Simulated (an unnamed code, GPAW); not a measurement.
**Optical response of a layer of MoS2 (model structure)**

Wanted: the polarisability per area and the absorbance of a MoS2 (model structure) sheet. The structure is a model built here, which may or may not match a known phase. The cell is first relaxed with the unnamed code.

Method: DFT, PBE, plane-wave PAW (GPAW data sets), scalar-relativistic, RPA, optical limit, in GPAW 26.7.0.

### Step 1. The structure

The cell holds 3 atoms: 1 Mo and 2 S. Its edges and angles: a = 3.093 Å, b = 3.093 Å, c = 29.962 Å, α = 90.0°, β = 90.0°, γ = 120.0°. All Se replaced by S in a single layer of MoSe2. Vacuum lies along c. The height across the vacuum is the one that the program set for its solve, not the one typed.

Coordinates:

```cif
data_structure
_symmetry_space_group_name_H-M 'P 1'
_symmetry_Int_Tables_number 1
_cell_length_a 3.0935
_cell_length_b 3.0935
_cell_length_c 29.9619
_cell_angle_alpha 90.000
_cell_angle_beta 90.000
_cell_angle_gamma 120.000
_cell_volume 248.31
loop_
_atom_site_label
_atom_site_type_symbol
_atom_site_fract_x
_atom_site_fract_y
_atom_site_fract_z
_atom_site_occupancy
Mo1 Mo 0.00000 0.00000 0.32220 1
S2 S 0.33333 0.66667 0.37362 1
S3 S 0.33333 0.66667 0.27079 1
```

### Step 2. Relaxation

Spectra hang on bond lengths, so the cell is first brought to its minimum.

This step: DFT, PBE, plane-wave PAW, default files, scalar-relativistic, relaxation (unnamed code).

Contents of input.yaml:

```yaml
crystal:
  lattice:
    - [3.093477419, -5.8e-09, 0.0]
    - [-1.5467387045, 2.6790300338, 0.0]
    - [0.0, 0.0, 19.30763106]
  atoms:
    - { symbol: Mo, position: [0.0, 0.0, 0.5] }
    - { symbol: S, position: [0.3333333333, 0.6666666667, 0.57978623] }
    - { symbol: S, position: [0.3333333333, 0.6666666667, 0.42021377] }
  periodic: [true, true, false]
kpoints:
  mp_grid: { grid: [8, 8, 1] }
scf:
  occupations: { method: fermi_dirac, width: 0.05 }
hamiltonian:
  xc: pbe
output:
  forces: true
  stress: true
relax:
  f_tol: 0.02
  max_steps: 50
  cell: {}
```

The run is started by

```
$ dft run input.yaml --threads 1 --pin off --max-ram 4096MiB --backend cpu --events-out ev --progress --plain --runs-dir out
```

Numbers of over 12 decimals in the logs are rounded to 6 here.

Log:

```text
Warning: crystal.periodic: the lattice vector that does not repeat stood 0.000° off the slab's normal, 19.308 Å along it as the deck builds it. The run solves the slab on a vector along the normal, 29.962 Å long, with every atom where it was (on the deck's vector they left 16.23 Å outside them, and the widest stretch free of ions among them is 1.54 Å). A fractional position that the run reports is one of the run's ce [...]
crystal.periodic: the lattice vector that does not repeat stood 0.000° off the slab's normal, 19.308 Å along it as the deck builds it. The run solves the slab on a vector along the normal, 29.962 Å long, with every atom where it was (on the deck's vector they left 16.23 Å outside them, and the widest stretch free of ions among them is 1.54 Å). A fractional position that the run reports is one of the run's cell, which [...]
Engine: dft, aarch64-unknown-linux-gnu
Pseudopotentials: kind: paw
Pseudopotential: Mo, paw, valence charge 14, recommended cutoff 420 eV (normal), Mo.paw
Pseudopotential: S, paw, valence charge 6, recommended cutoff 420 eV (normal), S.paw
Functional definition: PBE
  parameter kappa = 0.804
  parameter beta = 0.066725
  exchange = pbe_x(kappa = kappa, mu = beta*pi^2/3)
  correlation = pbe_c(beta = beta)
Crystal: 3 atoms, lattice volume = 248.310 Å³
Basis set: ecut = 420 eV, 4829 PW (Γ), exchange–correlation on 48×48×432 points (8 copies of the dense FFT grid, shifted against one another)
Bands: 17, of which v1, the nominal top of the filled ones, is band 13 counted from 1 (12 counted from 0)
Symmetry: 12 space group operations
Space group: P-6m2 (ITA 187), of the structure as read, at distance tolerance 6.3e-5 Å
k-points: 10 of 64 (time reversal used)
Non-local potential: Mo, projectors of the file, l = 0: 3, l = 1: 2, l = 2: 2, l = 3: 1
Non-local potential: S, projectors of the file, l = 0: 2, l = 1: 2, l = 2: 2
PAW form: soft (Blöchl's): semilocal exchange-correlation on the pseudo side does not see the compensation charge
PAW one-centre angular grid: Mo, 590 points (default); XC on 64 Gauss nodes
PAW one-centre angular grid: S, 110 points (default); XC on 64 Gauss nodes
Initial density: superposition of atomic densities (neutral atoms: chi_scale 0, normalization atom), corrected by the library's trained network
Initial wavefunctions: pseudopotential atomic-orbital guess
Functional: x = pbe(κ = 0.804, μ = 0.219515), c = pbe(β = 0.066725)
SCF iter   1: F=—  HF=-6762.672371 eV  |F-HF|=—  |Δ(HF+E_count)|=         —  Δρ=2.87e-3  dr2=1.40e-2  ethr=1.77e-3  ⟨swp⟩=15.2  Hψ=1770  notcnv=0
preconditioner: auto → none  [insulator: Δε(μ)=2.212 eV  Ē_g=8.462 eV  σ=0.050 eV  W_gap=1.00  n_scr=16 (ndim 8)  ℏωp=10.0 eV  f_vac=0.765  D(μ)=0.00/eV (n_scr^D=0)  ε∞_Penn≈2.4]
SCF iter   2: F=—  HF=-6762.683591 eV  |F-HF|=—  |Δ(HF+E_count)|=   1.12e-2  Δρ=2.76e-3  dr2=4.75e-2  ethr=5.38e-5  ⟨swp⟩=4.3  Hψ=580  notcnv=0
SCF iter   3: F=—  HF=-6762.678416 eV  |F-HF|=—  |Δ(HF+E_count)|=   5.18e-3  Δρ=1.29e-3  dr2=3.97e-3  ethr=5.38e-5  ⟨swp⟩=3.4  Hψ=390  notcnv=0
SCF iter   4: F=—  HF=-6762.679907 eV  |F-HF|=—  |Δ(HF+E_count)|=   1.49e-3  Δρ=2.70e-4  dr2=8.90e-5  ethr=1.53e-5  ⟨swp⟩=2.5  Hψ=266  notcnv=0
SCF iter   5: F=—  HF=-6762.680053 eV  |F-HF|=—  |Δ(HF+E_count)|=   1.45e-4  Δρ=5.47e-5  dr2=6.12e-6  ethr=3.42e-7  ⟨swp⟩=3.3  Hψ=420  notcnv=0
SCF iter   6: F=—  HF=-6762.680056 eV  |F-HF|=—  |Δ(HF+E_count)|=   3.29e-6  Δρ=1.19e-5  dr2=1.68e-7  ethr=2.35e-8  ⟨swp⟩=3.2  Hψ=344  notcnv=0
SCF iter   7: F=-6762.680056 eV  HF=-6762.680056 eV  |F-HF|=5.45e-8  |Δ(HF+E_count)|=   2.91e-7  Δρ=1.88e-6  dr2=3.95e-9  ethr=3.85e-10  ⟨swp⟩=8.0  Hψ=932  notcnv=0
SCF 1 converged in 7 iterations: F = -6762.680056 eV  dr2 = 3.95e-9
  greatest PAW one-centre occupation: 0.998 electrons in one spin orbital (limit 2), on the Mo atom at site 0 (counted from 0), in its partial waves of l = 0
relax step   1: F+E_penalty+E_count = -6762.68005614 eV  Δ(F+E_penalty+E_count) = +0.000e0 eV  max|allowed force component| = 1.096e0 eV/Å  Δτ_max = 0.0000 Å  P = +7.684 N/m  Ω = 248.310 Å³  fix = [c, alpha, beta]  reactions: c +0.000 N/m  (7 SCF iters, dr2 threshold 1.00e-7 eV, accepted)
Crystal: 3 atoms, lattice volume = 264.254 Å³
Basis set: ecut = 420 eV, 5261 PW (Γ), exchange–correlation on 48×48×432 points (8 copies of the dense FFT grid, shifted against one another)
Initial density: handed on by an earlier stage of this run
Initial wavefunctions: those handed on with the density
iter 1 solved again at ethr=2.10e-4 eV; its pass at ethr=3.10e-3 eV (dr2=5.46e-2 eV) is discarded
SCF iter   1: F=—  HF=-6762.824479 eV  |F-HF|=—  |Δ(HF+E_count)|=         —  Δρ=2.47e-3  dr2=5.67e-2  ethr=2.10e-4  ⟨swp⟩=2.6  Hψ=1623  notcnv=0
preconditioner: auto → none  [insulator: Δε(μ)=1.846 eV  Ē_g=8.030 eV  σ=0.050 eV  W_gap=1.00  n_scr=16 (ndim 8)  ℏωp=9.7 eV  f_vac=0.767  D(μ)=0.00/eV (n_scr^D=0)  ε∞_Penn≈2.5]
SCF iter   2: F=—  HF=-6762.847360 eV  |F-HF|=—  |Δ(HF+E_count)|=   2.29e-2  Δρ=5.13e-3  dr2=2.40e-1  ethr=2.10e-4  ⟨swp⟩=4.5  Hψ=441  notcnv=0  recentre
SCF iter   3: F=—  HF=-6762.815755 eV  |F-HF|=—  |Δ(HF+E_count)|=   3.16e-2  Δρ=1.15e-3  dr2=8.31e-3  ethr=2.10e-4  ⟨swp⟩=3.6  Hψ=433  notcnv=0
SCF iter   4: F=—  HF=-6762.814749 eV  |F-HF|=—  |Δ(HF+E_count)|=   1.01e-3  Δρ=4.33e-4  dr2=2.67e-4  ethr=3.20e-5  ⟨swp⟩=2.8  Hψ=304  notcnv=0
SCF iter   5: F=—  HF=-6762.814946 eV  |F-HF|=—  |Δ(HF+E_count)|=   1.97e-4  Δρ=1.89e-4  dr2=1.24e-4  ethr=1.03e-6  ⟨swp⟩=3.3  Hψ=383  notcnv=0
SCF iter   6: F=—  HF=-6762.814918 eV  |F-HF|=—  |Δ(HF+E_count)|=   2.78e-5  Δρ=6.61e-5  dr2=1.16e-5  ethr=4.78e-7  ⟨swp⟩=2.6  Hψ=323  notcnv=0
SCF iter   7: F=—  HF=-6762.814916 eV  |F-HF|=—  |Δ(HF+E_count)|=   2.36e-6  Δρ=1.25e-5  dr2=3.69e-7  ethr=4.46e-8  ⟨swp⟩=3.0  Hψ=379  notcnv=0
SCF iter   8: F=-6762.814916 eV  HF=-6762.814916 eV  |F-HF|=2.09e-10  |Δ(HF+E_count)|=   1.25e-7  Δρ=1.50e-6  dr2=3.38e-9  ethr=1.15e-9  ⟨swp⟩=7.0  Hψ=838  notcnv=0
SCF 2 converged in 8 iterations: F = -6762.814916 eV  dr2 = 3.38e-9
relax step   2: F+E_penalty+E_count = -6762.81491556 eV  Δ(F+E_penalty+E_count) = -1.349e-1 eV  max|allowed force component| = 4.311e-2 eV/Å  Δτ_max = 0.0177 Å  P = -0.256 N/m  Ω = 264.254 Å³  energy of the carried Pulay correction = -4.013e-4 eV  fix = [c, alpha, beta]  reactions: c -0.000 N/m  (8 SCF iters, dr2 threshold 3.00e-7 eV, accepted)
Crystal: 3 atoms, lattice volume = 262.827 Å³
Basis set: ecut = 420 eV, 5177 PW (Γ), exchange–correlation on 48×48×432 points (8 copies of the dense FFT grid, shifted against one another)
iter 1 solved again at ethr=1.02e-6 eV; its pass at ethr=3.10e-3 eV (dr2=2.64e-4 eV) is discarded
SCF iter   1: F=—  HF=-6762.815257 eV  |F-HF|=—  |Δ(HF+E_count)|=         —  Δρ=2.92e-4  dr2=2.31e-4  ethr=1.02e-6  ⟨swp⟩=4.6  Hψ=1665  notcnv=0
preconditioner: auto → none  [insulator: Δε(μ)=1.860 eV  Ē_g=8.019 eV  σ=0.050 eV  W_gap=1.00  n_scr=16 (ndim 8)  ℏωp=9.7 eV  f_vac=0.766  D(μ)=0.00/eV (n_scr^D=0)  ε∞_Penn≈2.5]
SCF iter   2: F=—  HF=-6762.815197 eV  |F-HF|=—  |Δ(HF+E_count)|=   6.02e-5  Δρ=1.25e-4  dr2=2.69e-5  ethr=8.87e-7  ⟨swp⟩=2.9  Hψ=307  notcnv=0
SCF iter   3: F=—  HF=-6762.815303 eV  |F-HF|=—  |Δ(HF+E_count)|=   1.06e-4  Δρ=8.35e-5  dr2=3.21e-5  ethr=1.03e-7  ⟨swp⟩=3.5  Hψ=358  notcnv=0
SCF iter   4: F=—  HF=-6762.815305 eV  |F-HF|=—  |Δ(HF+E_count)|=   2.36e-6  Δρ=7.22e-5  dr2=4.44e-5  ethr=1.03e-7  ⟨swp⟩=2.3  Hψ=258  notcnv=0
SCF iter   5: F=—  HF=-6762.815300 eV  |F-HF|=—  |Δ(HF+E_count)|=   5.34e-6  Δρ=2.41e-5  dr2=4.32e-6  ethr=1.03e-7  ⟨swp⟩=2.6  Hψ=232  notcnv=0
SCF iter   6: F=—  HF=-6762.815299 eV  |F-HF|=—  |Δ(HF+E_count)|=   6.02e-7  Δρ=6.16e-6  dr2=3.27e-7  ethr=1.66e-8  ⟨swp⟩=2.2  Hψ=245  notcnv=0
SCF iter   7: F=-6762.815299 eV  HF=-6762.815299 eV  |F-HF|=8.89e-10  |Δ(HF+E_count)|=   1.51e-8  Δρ=1.31e-6  dr2=2.12e-9  ethr=4.47e-10  ⟨swp⟩=7.5  Hψ=857  notcnv=0
SCF 3 converged in 7 iterations: F = -6762.815299 eV  dr2 = 2.12e-9
relax step   3: F+E_penalty+E_count = -6762.81529903 eV  Δ(F+E_penalty+E_count) = -3.835e-4 eV  max|allowed force component| = 4.335e-2 eV/Å  Δτ_max = 0.0075 Å  P = +0.021 N/m  Ω = 262.827 Å³  energy of the carried Pulay correction = -3.664e-4 eV  fix = [c, alpha, beta]  reactions: c +0.000 N/m  (7 SCF iters, dr2 threshold 1.16e-7 eV, accepted)
[...]
relax step   4: F+E_penalty+E_count = -6762.81542816 eV  Δ(F+E_penalty+E_count) = -1.291e-4 eV  max|allowed force component| = 1.596e-3 eV/Å  Δτ_max = 0.0030 Å  P = -0.008 N/m  Ω = 263.177 Å³  energy of the carried Pulay correction = -3.750e-4 eV  fix = [c, alpha, beta]  reactions: c -0.000 N/m  (5 SCF iters, dr2 threshold 1.17e-7 eV, accepted)
Initial wavefunctions: pseudopotential atomic-orbital guess (no wavefunctions were taken with the density)
iter 1 solved again at ethr=1.70e-7 eV; its pass at ethr=3.10e-3 eV (dr2=4.41e-5 eV) is discarded
SCF iter   1: F=—  HF=-6762.815489 eV  |F-HF|=—  |Δ(HF+E_count)|=         —  Δρ=5.14e-5  dr2=5.36e-7  ethr=1.70e-7  ⟨swp⟩=6.5  Hψ=2550  notcnv=0
preconditioner: auto → none  [insulator: Δε(μ)=1.835 eV  Ē_g=8.020 eV  σ=0.050 eV  W_gap=1.00  n_scr=16 (ndim 8)  ℏωp=9.7 eV  f_vac=0.766  D(μ)=0.00/eV (n_scr^D=0)  ε∞_Penn≈2.5]
SCF iter   2: F=—  HF=-6762.815695 eV  |F-HF|=—  |Δ(HF+E_count)|=   2.07e-4  Δρ=2.55e-5  dr2=1.85e-7  ethr=2.06e-9  ⟨swp⟩=3.5  Hψ=402  notcnv=0
SCF iter   3: F=—  HF=-6762.815788 eV  |F-HF|=—  |Δ(HF+E_count)|=   9.21e-5  Δρ=1.39e-5  dr2=1.36e-6  ethr=7.12e-10  ⟨swp⟩=4.2  Hψ=444  notcnv=0  recentre
SCF iter   4: F=—  HF=-6762.815802 eV  |F-HF|=—  |Δ(HF+E_count)|=   1.48e-5  Δρ=2.37e-6  dr2=2.47e-9  ethr=7.12e-10  ⟨swp⟩=3.4  Hψ=365  notcnv=0
SCF iter   5: F=—  HF=-6762.815805 eV  |F-HF|=—  |Δ(HF+E_count)|=   3.07e-6  Δρ=4.78e-7  dr2=9.77e-10  ethr=9.48e-12  ⟨swp⟩=4.3  Hψ=459  notcnv=0
SCF iter   6: F=—  HF=-6762.815806 eV  |F-HF|=—  |Δ(HF+E_count)|=   1.86e-7  Δρ=1.36e-7  dr2=6.92e-11  ethr=3.76e-12  ⟨swp⟩=3.5  Hψ=330  notcnv=0
SCF iter   7: F=-6762.815806 eV  HF=-6762.815806 eV  |F-HF|=5.10e-10  |Δ(HF+E_count)|=   2.84e-8  Δρ=4.26e-8  dr2=2.61e-12  ethr=1.00e-12  ⟨swp⟩=11.0  Hψ=1218  notcnv=0
SCF 5 converged in 7 iterations: F = -6762.815806 eV  dr2 = 2.61e-12
relax step   5: F+E_penalty+E_count = -6762.81580570 eV  Δ(F+E_penalty+E_count) = -3.775e-4 eV  max|allowed force component| = 1.792e-3 eV/Å  Δτ_max = 0.0000 Å  P = -0.007 N/m  Ω = 263.177 Å³  fix = [c, alpha, beta]  reactions: c -0.000 N/m  stress off target by 7.15e-3 N/m on what of the cell is left free  SCF on the basis re-selected at this cell (its energy is not comparable with the rows above)  (7 SCF iters)
basis re-selected at this cell: Δ(F+E_penalty+E_count) = -3.775e-4 eV, ΔP = +0.001 N/m vs the last step (what re-selecting the basis moved, of the pressure what is left beyond the Pulay correction that the steps carried, after the strain that the cell walked since its last selection, with what the two solves' SCF thresholds leave and, on support functions, any second-order correction that the steps lacked; it is no m [...]
SCF converged after 7 iterations
Free energy (F): -6762.815806 eV
Harris-Foulkes:  -6762.815806 eV  (|F-HF|=5.10e-10)
Internal energy: -6762.815806 eV  (E = F + TS)
E sigma→0 (E₀):  -6762.815806 eV
Fermi energy:    -5.056747 eV
--- Per-component energies (eV) ---
  E_band       = -576.062591
  E_kinetic    = 654.888668
  E_local      = -44007.572381  (includes V_loc(G=0)·N_el)
  E_nonlocal   = 199.060428
  E_hartree    = 21567.584120
  E_xc         = -378.032357
  E_vxc        = -404.340452  (∫ρ·V_xc dr)
  E_paw        = -4401.470132  (= ΣΔE_a)
  E_vpaw       = -153.267190  (= ΣTr[D̂ρ^β])
  E_aug_tail   = 0.000043  (compensation charges beyond the density's cutoff)
  E_ewald      = 19602.725806
  E_smearing   = -0.000000  (= −TS)
  E_closure    = -0.000000  (closes the sum)
  Σ components = -6762.815806   (vs F -6762.815806, Δ=0.00e0)
--- Forces (eV/Å), atoms counted from 1 ---
  atom   1  Mo    -0.00000000    -0.00000000     0.00000000
  atom   2  S      0.00000000    -0.00000000    -0.00179227
  atom   3  S      0.00000000    -0.00000000     0.00179227
  max |Σ_I F_I| component: 7.61e-17 eV/Å
--- 2D stress c σ (N/m, compression-positive) ---
       -0.007150       0.000000       0.000000
        0.000000      -0.007150       0.000000
        0.000000       0.000000      -0.000000
  P = ½ c Tr σ = -0.0072 N/m
--- Relaxed structure (4 steps of the walk, 4 accepted, 1 SCFs on fresh bases) ---
  F+E_penalty+E_count = -6762.81580570 eV   max|allowed force component| = 1.792e-3 eV/Å   (the final SCF, on the basis selected at the relaxed cell)
  cell:  # Å, volume = 263.1767 Å³
    - [3.184737, -5.9574634982883835e-9, 0]
    - [-1.592368, 2.758063, 0]
    - [0, 0, 29.961932]
  atoms:
    - { symbol: Mo, position: [4.111937129797071e-18, 3.289549702545188e-17, 0.322203] }
    - { symbol: S, position: [0.333333, 0.666667, 0.374362] }
    - { symbol: S, position: [0.333333, 0.666667, 0.270044] }
```

Run time: 17 s. Hardware: 1 thread of Arm Neoverse V2, shared host; peak memory 0.4 GiB.

With the open boundary the program solves in a cell lengthened to 30.0 Å along the normal; volumes below are of that cell.

The steps of the relaxation:

```
step  energy less that of the first step (eV)  largest force component (eV/Å)  volume (Å³)
   1                                   0.0000                          1.0965       248.31
   2                                  -0.1349                          0.0431       264.25
   3                                  -0.1352                          0.0434       262.83
   4                                  -0.1354                          0.0016       263.18
  5*                                  -0.1357                          0.0018       263.18
```

Relaxation steps marked * repeat the geometry before them on a plane-wave basis chosen anew for their cell, so energy and pressure can jump there.

Forces are held to the 12 operations that the run works with; a distortion that breaks them can't arise in this run.

```
cell as run  before  after  change
      a (Å)   3.093  3.185  +3.0 %
      b (Å)   3.093  3.185  +3.0 %
```

The atoms that moved most (Å, along periodic axes as changes of fractional coordinates times the final cell, across vacuum about the mean position):

```
atom     dx     dy      dz  length
  S3  0.000  0.000  -0.022   0.022
  S2  0.000  0.000   0.022   0.022
```

The relaxed structure:

```xyz
3
Lattice="3.1847 0.0000 0.0000 -1.5924 2.7581 0.0000 0.0000 0.0000 29.9619" Properties=species:S:1:pos:R:3
Mo    0.0000    0.0000    9.6538
S     0.0000    1.8387   11.2166
S     0.0000    1.8387    8.0910
```

The relaxation ends with a largest force component of 0.0018 eV/Å.

(Continued in part 2 of 2.)

[Machine, clock and banner lines and Python warnings are left out of the logs.]

[Logs are printed without paths, hosts, clocks, repeated set-up lines and the standing remarks that a program may print on its own settings, such as how far it seeks lower states.]

[Hosts, paths, dates, database ids (printed as entryN), source tags and the programs' standing remarks are cut or masked in the printed files.]
